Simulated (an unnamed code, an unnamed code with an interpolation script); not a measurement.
Planning a run of the unnamed code on TlGaTe2 (I4/mcm). The input:

```yaml
crystal:
  lattice:
    - [-4.2145, 4.2145, 3.4325]
    - [4.2145, -4.2145, 3.4325]
    - [4.2145, 4.2145, -3.4325]
  atoms:
    - { symbol: Tl, position: [0.25, 0.25, 0.0] }
    - { symbol: Tl, position: [0.75, 0.75, 0.0] }
    - { symbol: Ga, position: [0.75, 0.25, 0.5] }
    - { symbol: Ga, position: [0.25, 0.75, 0.5] }
    - { symbol: Te, position: [0.67, 0.17, 0.84] }
    - { symbol: Te, position: [0.17, 0.33, 0.5] }
    - { symbol: Te, position: [0.33, 0.83, 0.16] }
    - { symbol: Te, position: [0.83, 0.67, 0.5] }
kpoints:
  mp_grid: { grid: [4, 4, 4] }
hamiltonian:
  xc: lda
  pseudopotentials: { kind: paw, paw: { folder: soft_1 }, xc_functional: pbe }
scf:
  occupations: { method: fixed }
gw:
  n_empty_bands: 1017
  ecut_chi: 150.0
  qp_bands: [v14, c7]
  screening: { model: godby_needs }
```

```sh
dft run input.yaml --threads 2 --pin off --max-ram 92160MiB --backend cuda --events-out ev --progress --plain --runs-dir out --devices 1 --max-vram 13GiB
```

Q: Estimate wall time and host memory on 1 × NVIDIA H100 80GB HBM3 (shared by 6 runs) with 2 threads of AMD EPYC 7R13 (Zen 3), shared host.

It took 12 min; on shared hardware allow 6.2 min to 25 min. Peak host memory was 13 GiB. The sizes that set the cost: 4723 plane waves a state, 13 irreducible k points, 1075 bands summed, 1003 plane waves in the screening and 9 SCF cycles.

The screening grows as filled bands × empty bands × pairs of k points, times the square of the screening basis for the matrix.

[Paths, hosts, dates, memory and timing lines, banners, echoed tables and standing remarks are left out of the program output.]

[Logs are printed without paths, hosts, clocks, repeated set-up lines and the standing remarks that a program may print on its own settings, such as how far it seeks lower states.]

[Runs of the session that timed out or met a known fault of the program may be left out.]

[Hosts, paths, dates, database ids (printed as entryN), source tags and the programs' standing remarks are cut or masked in the printed files.]
